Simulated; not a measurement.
**How well the gap of GaN (P6_3mc) can be computed**

Aim: a best estimate of the quasiparticle gap of GaN (P6_3mc), with each correction and its cost laid out.

Main program and level: unnamed code; density functionals, hybrids, G0W0, plane waves, PAW.

The database entry behind the starting cell has ideal inner coordinates that were not refined, so it need not match the best structure at ambient conditions.

**1. Starting point**

The structure is hexagonal, space group P6_3mc (No. 186). Conventional cell: a = 3.190 Å, b = 3.190 Å, c = 5.189 Å, α = 90.00°, β = 90.00°, γ = 120.00°. Ga has 4 N at 1.95 Å nearest. N has 4 Ga at 1.95 Å nearest. Farther neighbours and most contacts between anions are not listed.

Structure file:

```cif
data_structure
_symmetry_space_group_name_H-M 'P6_3mc'
_symmetry_Int_Tables_number 186
_cell_length_a 3.1900
_cell_length_b 3.1900
_cell_length_c 5.1890
_cell_angle_alpha 90.000
_cell_angle_beta 90.000
_cell_angle_gamma 120.000
_cell_volume 45.73
loop_
_atom_site_label
_atom_site_type_symbol
_atom_site_symmetry_multiplicity
_atom_site_Wyckoff_symbol
_atom_site_fract_x
_atom_site_fract_y
_atom_site_fract_z
_atom_site_occupancy
Ga1 Ga 2 b 0.66667 0.33333 0.00000 1
N1 N 2 b 0.66667 0.33333 0.37500 1
```

The cell and positions come from the Crystallography Open Database and are kept as given unless a step says otherwise. The default PAW set here is soft_2. Its files were made with PBE.

**2. PBE bands**

Levels along a band path, at the cheap level, show where the edges lie and whether the meshes to come will hold them.

This step: DFT, PBE, plane waves, PAW.

The input, input.yaml:

```yaml
crystal:
  lattice:
    - [3.19, 0.0, 0.0]
    - [-1.595, 2.7626210381, 0.0]
    - [0.0, 0.0, 5.189]
  atoms:
    - { symbol: Ga, position: [0.6666666667, 0.3333333333, 0.0] }
    - { symbol: Ga, position: [0.3333333333, 0.6666666667, 0.5] }
    - { symbol: "N", position: [0.6666666667, 0.3333333333, 0.375] }
    - { symbol: "N", position: [0.3333333333, 0.6666666667, 0.875] }
kpoints:
  mp_grid: { grid: [12, 12, 4] }
  band_path:
    path:
      - [[0.0, 0.0, 0.0], [0.5, 0.0, 0.0], [0.33333333, 0.33333333, 0.0], [0.0, 0.0, 0.0], [0.0, 0.0, 0.5], [0.5, 0.0, 0.5], [0.33333333, 0.33333333, 0.5], [0.0, 0.0, 0.5]]
      - [[0.5, 0.0, 0.5], [0.5, 0.0, 0.0]]
      - [[0.33333333, 0.33333333, 0.5], [0.33333333, 0.33333333, 0.0]]
    npoints: 10
hamiltonian:
  xc: pbe
scf:
  occupations: { method: fermi_dirac, width: 0.02 }
  n_extra_bands: 5
output:
  eigenvalues: true
  write_density: true
  write_potential: true
  elf: true
  volumetric_format: npy
```

Command:

```
$ dft run input.yaml --threads 3 --pin off --max-ram 92160MiB --backend cuda --events-out ev --progress --plain --runs-dir out --devices 1 --max-vram 13GiB  # rebuilt from the run's record
```

Numbers of over 12 decimals in the logs are rounded to 6 here.

Output:

```text
scf.n_extra_bands = 5 over 18 filled bands (N_el = 36.0): the run solves 23 bands
GPUs: using 1 of 1 available (devices: 1).
Engine: dft, x86_64-unknown-linux-gnu
Pseudopotentials: kind: paw
Pseudopotential: Ga, paw, valence charge 13, recommended cutoff 420 eV (normal), Ga.paw
Pseudopotential: N, paw, valence charge 5, recommended cutoff 420 eV (normal), N.paw
Functional definition: PBE
  parameter kappa = 0.804
  parameter beta = 0.066725
  exchange = pbe_x(kappa = kappa, mu = beta*pi^2/3)
  correlation = pbe_c(beta = beta)
device memory: the entry about to start is reckoned to put 1.6 GiB on a device that reports 42.0 GiB free (of which the cap on the GPU budget leaves the run 13.0 GiB)
GPU FFT provider: cuFFT
GPU libraries: cuBLAS 13.8.2, cuFFT 12.4.0, cuSOLVER 12.3.4
Crystal: 4 atoms, lattice volume = 45.729 Å³
Basis set: ecut = 420 eV, 917 PW (Γ)
Bands: 23, of which v1, the nominal top of the filled ones, is band 18 counted from 1 (17 counted from 0)
Symmetry: 12 space group operations
Space group: P63mc (ITA 186), of the structure as read, at distance tolerance 3.6e-5 Å
k-points: 57 of 576 (time reversal used)
Non-local potential: Ga, projectors of the file, l = 0: 2, l = 1: 2, l = 2: 3, l = 3: 1
Non-local potential: N, projectors of the file, l = 0: 2, l = 1: 2, l = 2: 1
PAW form: soft (Blöchl's): semilocal exchange-correlation on the pseudo side does not see the compensation charge
PAW one-centre angular grid: Ga, 590 points (default); XC on 64 Gauss nodes
PAW one-centre angular grid: N, 110 points (default); XC on 64 Gauss nodes
Initial density: superposition of atomic densities (neutral atoms: chi_scale 0, normalization atom), corrected by the library's trained network
Initial wavefunctions: pseudopotential atomic-orbital guess
GPU buffer pool allocated for 20736 grid points (all kernels)
GPU transforms: local potential and band sums: pruned to the plane-wave sphere, on 24×24×36
Functional: x = pbe(κ = 0.804, μ = 0.219515), c = pbe(β = 0.066725)
SCF iter   1: F=—  HF=-8335.814833 eV  |F-HF|=—  |Δ(HF+E_count)|=         —  Δρ=8.62e-4  dr2=2.09e-4  ethr=1.77e-3  ⟨swp⟩=4.7  Hψ=5394  notcnv=0
preconditioner: auto → Resta (q_TF=auto, 2.622 Å⁻¹)  ε∞=4.7  [insulator: Δε(μ)=1.883 eV  Ē_g=17.199 eV  σ=0.020 eV  W_gap=1.00  n_scr=22 (ndim 8)  ℏωp=32.9 eV  f_vac=0.009  D(μ)=0.00/eV (n_scr^D=0)  ε∞_Penn≈4.7]
SCF iter   2: F=—  HF=-8335.815407 eV  |F-HF|=—  |Δ(HF+E_count)|=   5.75e-4  Δρ=3.98e-4  dr2=2.57e-5  ethr=5.79e-7  ⟨swp⟩=2.0  Hψ=2877  notcnv=0  defer=6
SCF iter   3: F=—  HF=-8335.815617 eV  |F-HF|=—  |Δ(HF+E_count)|=   2.10e-4  Δρ=1.98e-4  dr2=7.55e-6  ethr=7.15e-8  ⟨swp⟩=2.0  Hψ=2146  notcnv=0  defer=7
SCF iter   4: F=—  HF=-8335.815651 eV  |F-HF|=—  |Δ(HF+E_count)|=   3.35e-5  Δρ=5.54e-5  dr2=9.76e-7  ethr=2.10e-8  ⟨swp⟩=2.0  Hψ=2257  notcnv=0  defer=7
iter 5 did not close the SCF: its close was put off for the readings that it lacked (scf_convergence_deferred on its scf_iter line)
SCF iter   5: F=-8335.815653 eV  HF=-8335.815653 eV  |F-HF|=2.40e-7  |Δ(HF+E_count)|=   2.57e-6  Δρ=1.89e-5  dr2=9.32e-8  ethr=2.71e-9  ⟨swp⟩=2.0  Hψ=2278  notcnv=0  defer=7
SCF iter   6: F=-8335.815653 eV  HF=-8335.815653 eV  |F-HF|=4.25e-9  |Δ(HF+E_count)|=   2.59e-7  Δρ=3.15e-6  dr2=4.01e-9  ethr=2.59e-10  ⟨swp⟩=3.5  Hψ=4904  notcnv=0
SCF 1 converged in 6 iterations: F = -8335.815653 eV  dr2 = 4.01e-9
[...]
device memory: the entry about to start is reckoned to put 1.8 GiB on a device that reports 41.2 GiB free (of which the cap on the GPU budget leaves the run 13.0 GiB)
NSCF: frozen V_eff on 93 k-points, pencils in batches of 32, up to order 104
SCF converged after 6 iterations
Free energy (F): -8335.815653 eV
Harris-Foulkes:  -8335.815653 eV  (|F-HF|=4.25e-9)
Internal energy: -8335.815653 eV  (E = F + TS)
E sigma→0 (E₀):  -8335.815653 eV
Fermi energy:    10.642687 eV
--- Per-component energies (eV) ---
  E_band       = -10.571375
  E_kinetic    = 494.495963
  E_local      = -3905.719153  (includes V_loc(G=0)·N_el)
  E_nonlocal   = 948.829425
  E_hartree    = 1797.550609
  E_xc         = -257.649128
  E_vxc        = -268.353670  (∫ρ·V_xc dr)
  E_paw        = -4240.814950  (= ΣΔE_a)
  E_vpaw       = -874.925938  (= ΣTr[D̂ρ^β])
  E_aug_tail   = 0.000128  (compensation charges beyond the density's cutoff)
  E_ewald      = -3172.508547
  E_smearing   = -0.000000  (= −TS)
  E_closure    = 0.000000  (closes the sum)
  Σ components = -8335.815653   (vs F -8335.815653, Δ=0.00e0)
--- Band table (eV; the first three rows and the last of 57) ---
  k-point 0: bands = [... 14 lower, 8.6450, 9.6255, 9.6893, 9.6893, 11.5790, 13.9333, 18.8698, 19.5672, ... 1 higher]
  k-point 1: bands = [... 14 lower, 8.7916, 8.7916, 9.5298, 9.5298, 12.7765, 14.0368, 18.4838, 19.2478, ... 1 higher]
  k-point 2: bands = [... 14 lower, 9.1543, 9.1543, 9.1543, 9.1543, 13.9149, 13.9149, 18.1697, 18.1697, ... 1 higher]
  k-point 56: bands = [... 14 lower, 5.5172, 5.5172, 8.1971, 8.1971, 16.1055, 16.1055, 16.9860, 16.9860, ... 1 higher]
```

Run time: 6.5 s. Hardware: 1 × NVIDIA H100 80GB HBM3 (shared by 6 runs) with 3 threads of AMD EPYC 7R13 (Zen 3), shared host; peak memory 0.9 GiB.

The column dr2 measures how far the density is from self-consistency, as an energy; F and HF (Harris–Foulkes) agree once it is small.

Numbers from this step:

- filled bands: 18
- gap: 1.890 eV
- valence top at: Γ
- conduction bottom at: Γ
- least direct gap: 1.890 eV

The gap is direct, at Γ.

Electronic bands along the path, in eV, zero at the top of the highest nominally filled band:

| point | band 15 | band 16 | band 17 | band 18 | band 19 | band 20 | band 21 | band 22 |
| --- | --- | --- | --- | --- | --- | --- | --- | --- |
| Γ | -1.04 | -0.06 | 0.00 | 0.00 | 1.89 | 4.24 | 9.18 | 9.88 |
| halfway | -2.86 | -1.99 | -0.74 | -0.49 | 4.27 | 5.92 | 7.35 | 8.51 |
| M | -4.23 | -2.74 | -2.23 | -0.98 | 5.06 | 5.54 | 6.04 | 8.58 |
| halfway | -4.24 | -3.53 | -2.39 | -1.86 | 5.59 | 6.58 | 6.61 | 8.42 |
| K | -5.27 | -3.00 | -3.00 | -2.69 | 5.13 | 7.78 | 7.78 | 8.39 |
| halfway | -3.67 | -2.40 | -1.01 | -0.92 | 4.91 | 6.85 | 7.27 | 7.64 |
| Γ | -1.04 | -0.06 | 0.00 | 0.00 | 1.89 | 4.24 | 9.18 | 9.88 |
| halfway | -0.90 | -0.90 | -0.16 | -0.16 | 3.09 | 4.35 | 8.79 | 9.56 |
| A | -0.54 | -0.54 | -0.54 | -0.54 | 4.23 | 4.23 | 8.48 | 8.48 |
| halfway | -2.08 | -2.08 | -1.29 | -1.29 | 5.22 | 5.22 | 7.63 | 7.63 |
| L | -1.93 | -1.93 | -1.91 | -1.91 | 4.39 | 4.39 | 7.77 | 7.77 |
| halfway | -3.19 | -3.19 | -1.60 | -1.60 | 5.35 | 5.35 | 8.09 | 8.09 |
| H | -4.17 | -4.17 | -1.49 | -1.49 | 6.42 | 6.42 | 7.30 | 7.30 |
| halfway | -2.12 | -2.12 | -1.81 | -1.81 | 5.65 | 5.65 | 7.64 | 7.64 |
| A | -0.54 | -0.54 | -0.54 | -0.54 | 4.23 | 4.23 | 8.48 | 8.48 |
| jump to L | -1.93 | -1.93 | -1.91 | -1.91 | 4.39 | 4.39 | 7.77 | 7.77 |
| halfway | -3.31 | -2.52 | -1.71 | -1.28 | 4.30 | 5.09 | 7.54 | 7.83 |
| M | -4.23 | -2.74 | -2.23 | -0.98 | 5.06 | 5.54 | 6.04 | 8.58 |
| jump to H | -4.17 | -4.17 | -1.49 | -1.49 | 6.42 | 6.42 | 7.30 | 7.30 |
| halfway | -4.97 | -3.19 | -2.20 | -2.20 | 5.88 | 7.17 | 7.17 | 8.18 |
| K | -5.27 | -3.00 | -3.00 | -2.69 | 5.13 | 7.78 | 7.78 | 8.39 |

Electrostatic potential energy in the ac plane at fractional y = 0.333, with atoms of Ga and N within 0.2 Å of it. With pseudopotentials it is smooth inside the atoms' cores, unlike the true potential.

Ten even steps from '0' (-39 eV) to '9' (13 eV):
```
8999997555555557
9999998655555557
9999998765555578
9999999876666789
9999999998888899
9999999999999999
9999999999999999
9999999999999999
9999999999999999
9988899999999999
9888889999999999
8877789999999999
8777788998667899
8877788974113689
9888889840000379
9988999730000169
9999999830000279
9999999962001489
9999999986445799
9999999998878999
9999999998888899
9999999876666789
9999998765555578
9999998655555557
8999997555555556
8999997555555556
```
Columns run along a (3.2 Å; values clipped at the 3rd and 97th percentile), rows up along c (5.2 Å). Atoms in or near the plane, at fractional coordinates: Ga at (0.67, 0.00), N at (0.67, 0.38).

Valence density in the ac plane at fractional y = 0.333, with atoms of Ga and N within 0.2 Å of it. It is the smooth field of the valence electrons, not physical close to the nuclei.

Ten steps, logarithmic in the rise over the least value, from '0' (0 e/Å³) to '9' (45 e/Å³):
```
1111111246897421
1111111124665311
1111111112332211
1111111011111100
0011100000000000
0000000000000000
0000000000000000
0000000000000000
0000000000000000
0000000000000000
0000000000000000
0011100011111110
1111111112222211
1111111123333221
1100011234444321
1000011234444321
1000001234444321
0000001123444321
0000000123333211
0000000112222110
0000000011121100
0000000011121100
0000000112332210
0000000124665311
0000001246897421
1000001247998521
```
Columns run along a (3.2 Å), rows up along c (5.2 Å). Atoms in or near the plane, at fractional coordinates: Ga at (0.67, 0.00), N at (0.67, 0.38).

**3. LDA**

Another semilocal functional, at almost no cost, to see the spread among them.

This step: DFT, LDA, plane waves, PAW.

The input, input.yaml:

```yaml
crystal:
  lattice:
    - [3.19, 0.0, 0.0]
    - [-1.595, 2.7626210381, 0.0]
    - [0.0, 0.0, 5.189]
  atoms:
    - { symbol: Ga, position: [0.6666666667, 0.3333333333, 0.0] }
    - { symbol: Ga, position: [0.3333333333, 0.6666666667, 0.5] }
    - { symbol: "N", position: [0.6666666667, 0.3333333333, 0.375] }
    - { symbol: "N", position: [0.3333333333, 0.6666666667, 0.875] }
kpoints:
  mp_grid: { grid: [12, 12, 4] }
  band_path:
    path:
      - [0.0, 0.0, 0.0]
      - [0.5, 0.0, 0.0]
      - [0.33333333, 0.33333333, 0.0]
      - [0.0, 0.0, 0.5]
      - [0.5, 0.0, 0.5]
      - [0.33333333, 0.33333333, 0.5]
    npoints: 1
hamiltonian:
  xc: lda
scf:
  occupations: { method: fixed }
  n_extra_bands: 5
output:
  eigenvalues: true
```

Output:

```text
[...]
GPUs: using 1 of 1 available (devices: 1).
[...]
GPU FFT provider: cuFFT
GPU libraries: cuBLAS 13.8.2, cuFFT 12.4.0, cuSOLVER 12.3.4
Crystal: 4 atoms, lattice volume = 45.729 Å³
Basis set: ecut = 420 eV, 917 PW (Γ)
Bands: 23, of which v1, the nominal top of the filled ones, is band 18 counted from 1 (17 counted from 0)
Symmetry: 12 space group operations
[...]
--- Band table (eV; the first three rows and the last of 57) ---
  k-point 0: bands = [... 14 lower, 8.2619, 9.2518, 9.3190, 9.3190, 11.2160, 13.4555, 18.3464, 19.0073, ... 1 higher]
  k-point 1: bands = [... 14 lower, 8.4102, 8.4102, 9.1571, 9.1571, 12.3884, 13.5674, 17.9613, 18.6860, ... 1 higher]
  k-point 2: bands = [... 14 lower, 8.7770, 8.7770, 8.7770, 8.7770, 13.4832, 13.4832, 17.6293, 17.6293, ... 1 higher]
  k-point 56: bands = [... 14 lower, 5.0896, 5.0896, 7.8086, 7.8086, 15.6165, 15.6165, 16.4731, 16.4731, ... 1 higher]
[key lines of the parts left out:]
SCF converged after 6 iterations
Free energy (F): -8164.156778 eV
Fermi energy:    9.318993 eV
```

Elapsed: 3.1 s, on 1 × NVIDIA H100 80GB HBM3 (shared by 6 runs) with 3 threads; peak memory 0.89 GiB; 4.5 s of CPU time.

This step gave:

* gap: 1.897 eV
* valence top at: Γ
* conduction bottom at: Γ
* least direct gap: 1.897 eV

The gap stands +0.01 eV against PBE.

**4. PBE+SOC**

The many-body steps leave out spin-orbit coupling, so its effect is taken from a two-component run, with twice the bands.

This step: DFT, PBE with spin-orbit coupling, plane waves, PAW.

input.yaml, as its differences from that of step 3:

```diff
@@ -22,6 +22,9 @@
 hamiltonian:
-  xc: lda
+  xc: pbe
 scf:
   occupations: { method: fixed }
-  n_extra_bands: 5
+  n_extra_bands: 10
+magnetization:
+  noncollinear: true
+  spin_orbit: true
 output:
```

Output:

```text
[...]
GPUs: using 1 of 1 available (devices: 1).
[...]
non-collinear run that drives no moment, with spin-orbit: no starting moment large enough to seed its density (crystal.atoms[].spin), no starting occupations that ask for one, no magnetisation constraint and no magnetic field, so the semilocal B_xc is pinned to zero
[...]
GPU FFT provider: cuFFT
[...]
k-point 0: bands = [... 32 lower, 9.6864, 9.6864, 9.6923, 9.6923, 11.5789, 11.5789, 13.9330, 13.9330, ... 6 higher]
  k-point 1: bands = [... 32 lower, 9.5240, 9.5240, 9.5346, 9.5346, 12.7761, 12.7761, 14.0363, 14.0363, ... 6 higher]
  k-point 2: bands = [... 32 lower, 9.1629, 9.1629, 9.1629, 9.1629, 13.9142, 13.9142, 13.9142, 13.9142, ... 6 higher]
  k-point 56: bands = [... 32 lower, 8.1928, 8.1928, 8.1996, 8.1996, 16.0917, 16.0917, 16.1173, 16.1173, ... 6 higher]
[key lines of the parts left out:]
SCF converged after 8 iterations
Magnetization: |M| = 0.0000 μB,  M = (+0.0000, +0.0000, +0.0000) μB
Free energy (F): -8335.976855 eV
Fermi energy:    9.692257 eV
```

Wall time 8.9 s (1 × NVIDIA H100 80GB HBM3 (shared by 6 runs) with 3 threads); peak memory 0.94 GiB.

This step gave:

```yaml
gap: 1.887 eV
valence_top_at: Γ
conduction_bottom_at: Γ
least_direct_gap: 1.887 eV
```

The gap is that of PBE.

**5. r2SCAN**

r2SCAN sits between gradient functionals and hybrids in what it does to gaps, at little more than semilocal cost.

This step: DFT, r2SCAN, plane waves, PAW.

input.yaml, as its differences from that of step 4:

```diff
@@ -22,10 +22,11 @@
 hamiltonian:
-  xc: pbe
+  xc: r2scan
 scf:
   occupations: { method: fixed }
-  n_extra_bands: 10
-magnetization:
-  noncollinear: true
-  spin_orbit: true
+  n_extra_bands: 5
 output:
   eigenvalues: true
+  write_density: true
+  write_potential: true
+  elf: true
+  volumetric_format: npy
```

Output:

```text
[...]
GPUs: using 1 of 1 available (devices: 1).
[...]
GPU FFT provider: cuFFT
GPU libraries: cuBLAS 13.8.2, cuFFT 12.4.0, cuSOLVER 12.3.4
Crystal: 4 atoms, lattice volume = 45.729 Å³
Basis set: ecut = 500 eV, 1141 PW (Γ), exchange–correlation on 96×96×160 points (64 copies of the dense FFT grid, shifted against one another)
[...]
--- Band table (eV; the first three rows and the last of 57) ---
  k-point 0: bands = [... 14 lower, 8.3391, 9.3514, 9.4133, 9.4133, 11.7179, 14.2087, 19.3441, 19.9637, ... 1 higher]
  k-point 1: bands = [... 14 lower, 8.4897, 8.4897, 9.2494, 9.2494, 12.9253, 14.3079, 18.9311, 19.6850, ... 1 higher]
  k-point 2: bands = [... 14 lower, 8.8628, 8.8628, 8.8628, 8.8628, 14.1450, 14.1450, 18.5917, 18.5917, ... 1 higher]
  k-point 56: bands = [... 14 lower, 5.1514, 5.1514, 7.8762, 7.8762, 16.4212, 16.4212, 17.2523, 17.2523, ... 1 higher]
[key lines of the parts left out:]
SCF converged after 8 iterations
Free energy (F): -8352.772261 eV
Fermi energy:    9.413340 eV
```

The job ended after 7.9 s (1 × NVIDIA H100 80GB HBM3 (shared by 6 runs) with 3 threads; peak memory 0.95 GiB; 6.7 s of CPU time).

Numbers from this step:

```
gap                  : 2.305 eV
valence top at       : Γ
conduction bottom at : Γ
least direct gap     : 2.305 eV
```

The gap stands +0.41 eV against PBE.

**6. HSE06**

HSE06 mixes in a quarter of exact exchange at short range. Exchange couples all pairs of k points, which makes a full band path dear, so levels are read on the mesh and at chosen points.

This step: DFT, HSE06, plane waves, PAW.

input.yaml, as its differences from that of step 5:

```diff
@@ -11,3 +11,3 @@
 kpoints:
-  mp_grid: { grid: [12, 12, 4] }
+  mp_grid: { grid: [6, 6, 4] }
   band_path:
@@ -22,3 +22,3 @@
 hamiltonian:
-  xc: r2scan
+  xc: hse06
 scf:
```

Output:

```text
[...]
GPUs: using 1 of 1 available (devices: 1).
[...]
davidson cushion auto → on  (no smearing: the cushion is to keep the highest requested band from converging to the state above it; pin scf.eigensolver.cushion to override)
[...]
GPU FFT provider: cuFFT
GPU libraries: cuBLAS 13.8.2, cuFFT 12.4.0, cuSOLVER 12.3.4
Crystal: 4 atoms, lattice volume = 45.729 Å³
Basis set: ecut = 420 eV, 917 PW (Γ)
[...]
Fermi energy:    8.861885 eV
[...]
--- Band table (eV; the first three rows and the last of 21) ---
  k-point 0: bands = [... 14 lower, 7.7324, 8.8007, 8.8619, 8.8619, 12.0097, 14.5305, 19.7965, 20.3094, ... 1 higher]
  k-point 1: bands = [... 14 lower, 7.8904, 7.8904, 8.6887, 8.6887, 13.2115, 14.6414, 19.3487, 20.0125, ... 1 higher]
  k-point 2: bands = [... 14 lower, 8.2820, 8.2820, 8.2820, 8.2820, 14.4917, 14.4917, 18.9345, 18.9345, ... 1 higher]
  k-point 20: bands = [... 14 lower, 4.3738, 4.3738, 7.2650, 7.2650, 16.7410, 16.7410, 17.5385, 17.5385, ... 1 higher]
[key lines of the parts left out:]
Free energy (F): -8336.817258 eV
```

Wall time 16 s (1 × NVIDIA H100 80GB HBM3 (shared by 6 runs) with 3 threads); peak memory 1.4 GiB.

Numbers from this step:

```yaml
gap: 3.148 eV
valence_top_at: Γ
conduction_bottom_at: Γ
least_direct_gap: 3.148 eV
```

The gap stands +1.26 eV against PBE.

**7. PBE0**

PBE0 differs from HSE06 by long-range exchange, so the pair shows what that tail is worth.

This step: DFT, PBE0, plane waves, PAW.

input.yaml, as its differences from that of step 6:

```diff
@@ -22,3 +22,3 @@
 hamiltonian:
-  xc: hse06
+  xc: pbe0
 scf:
@@ -28,5 +28 @@
   eigenvalues: true
-  write_density: true
-  write_potential: true
-  elf: true
-  volumetric_format: npy
```

Output:

```text
[...]
GPUs: using 1 of 1 available (devices: 1).
[...]
GPU FFT provider: cuFFT
GPU libraries: cuBLAS 13.8.2, cuFFT 12.4.0, cuSOLVER 12.3.4
Crystal: 4 atoms, lattice volume = 45.729 Å³
Basis set: ecut = 420 eV, 917 PW (Γ)
Bands: 23, of which v1, the nominal top of the filled ones, is band 18 counted from 1 (17 counted from 0)
Symmetry: 12 space group operations
[...]
k-points: 21 of 144 (time reversal used)
[...]
Fermi energy:    8.487715 eV
[...]
--- Band table (eV; the first three rows and the last of 21) ---
  k-point 0: bands = [... 14 lower, 7.3467, 8.4300, 8.4877, 8.4877, 12.3264, 14.8838, 20.1860, 20.6872, ... 1 higher]
  k-point 1: bands = [... 14 lower, 7.5052, 7.5052, 8.3106, 8.3106, 13.5505, 14.9961, 19.7367, 20.3892, ... 1 higher]
  k-point 2: bands = [... 14 lower, 7.8991, 7.8991, 7.8991, 7.8991, 14.8499, 14.8499, 19.3156, 19.3156, ... 1 higher]
  k-point 20: bands = [... 14 lower, 3.9536, 3.9536, 6.8761, 6.8761, 17.1100, 17.1100, 17.9155, 17.9155, ... 1 higher]
[key lines of the parts left out:]
Free energy (F): -8337.027226 eV
```

It took 21 s on 1 × NVIDIA H100 80GB HBM3 (shared by 6 runs) with 3 threads; peak memory 1.4 GiB.

This step gave:

- gap: 3.839 eV
- valence top at: Γ
- conduction bottom at: Γ
- least direct gap: 3.839 eV

The gap stands +1.95 eV against PBE.

[end of part 1 of 3]

[Paths, hosts, dates, memory and timing lines, banners, echoed tables and standing remarks are left out of the program output.]

[Logs are printed without paths, hosts, clocks, repeated set-up lines and the standing remarks that a program may print on its own settings, such as how far it seeks lower states.]

[Runs of the session that timed out or met a known fault of the program may be left out.]

[Cells called generated may have been cut or substituted from an entry of the Crystallography Open Database or the Materials Project.]

[Hosts, paths, dates, database ids (printed as entryN), source tags and the programs' standing remarks are cut or masked in the printed files.]
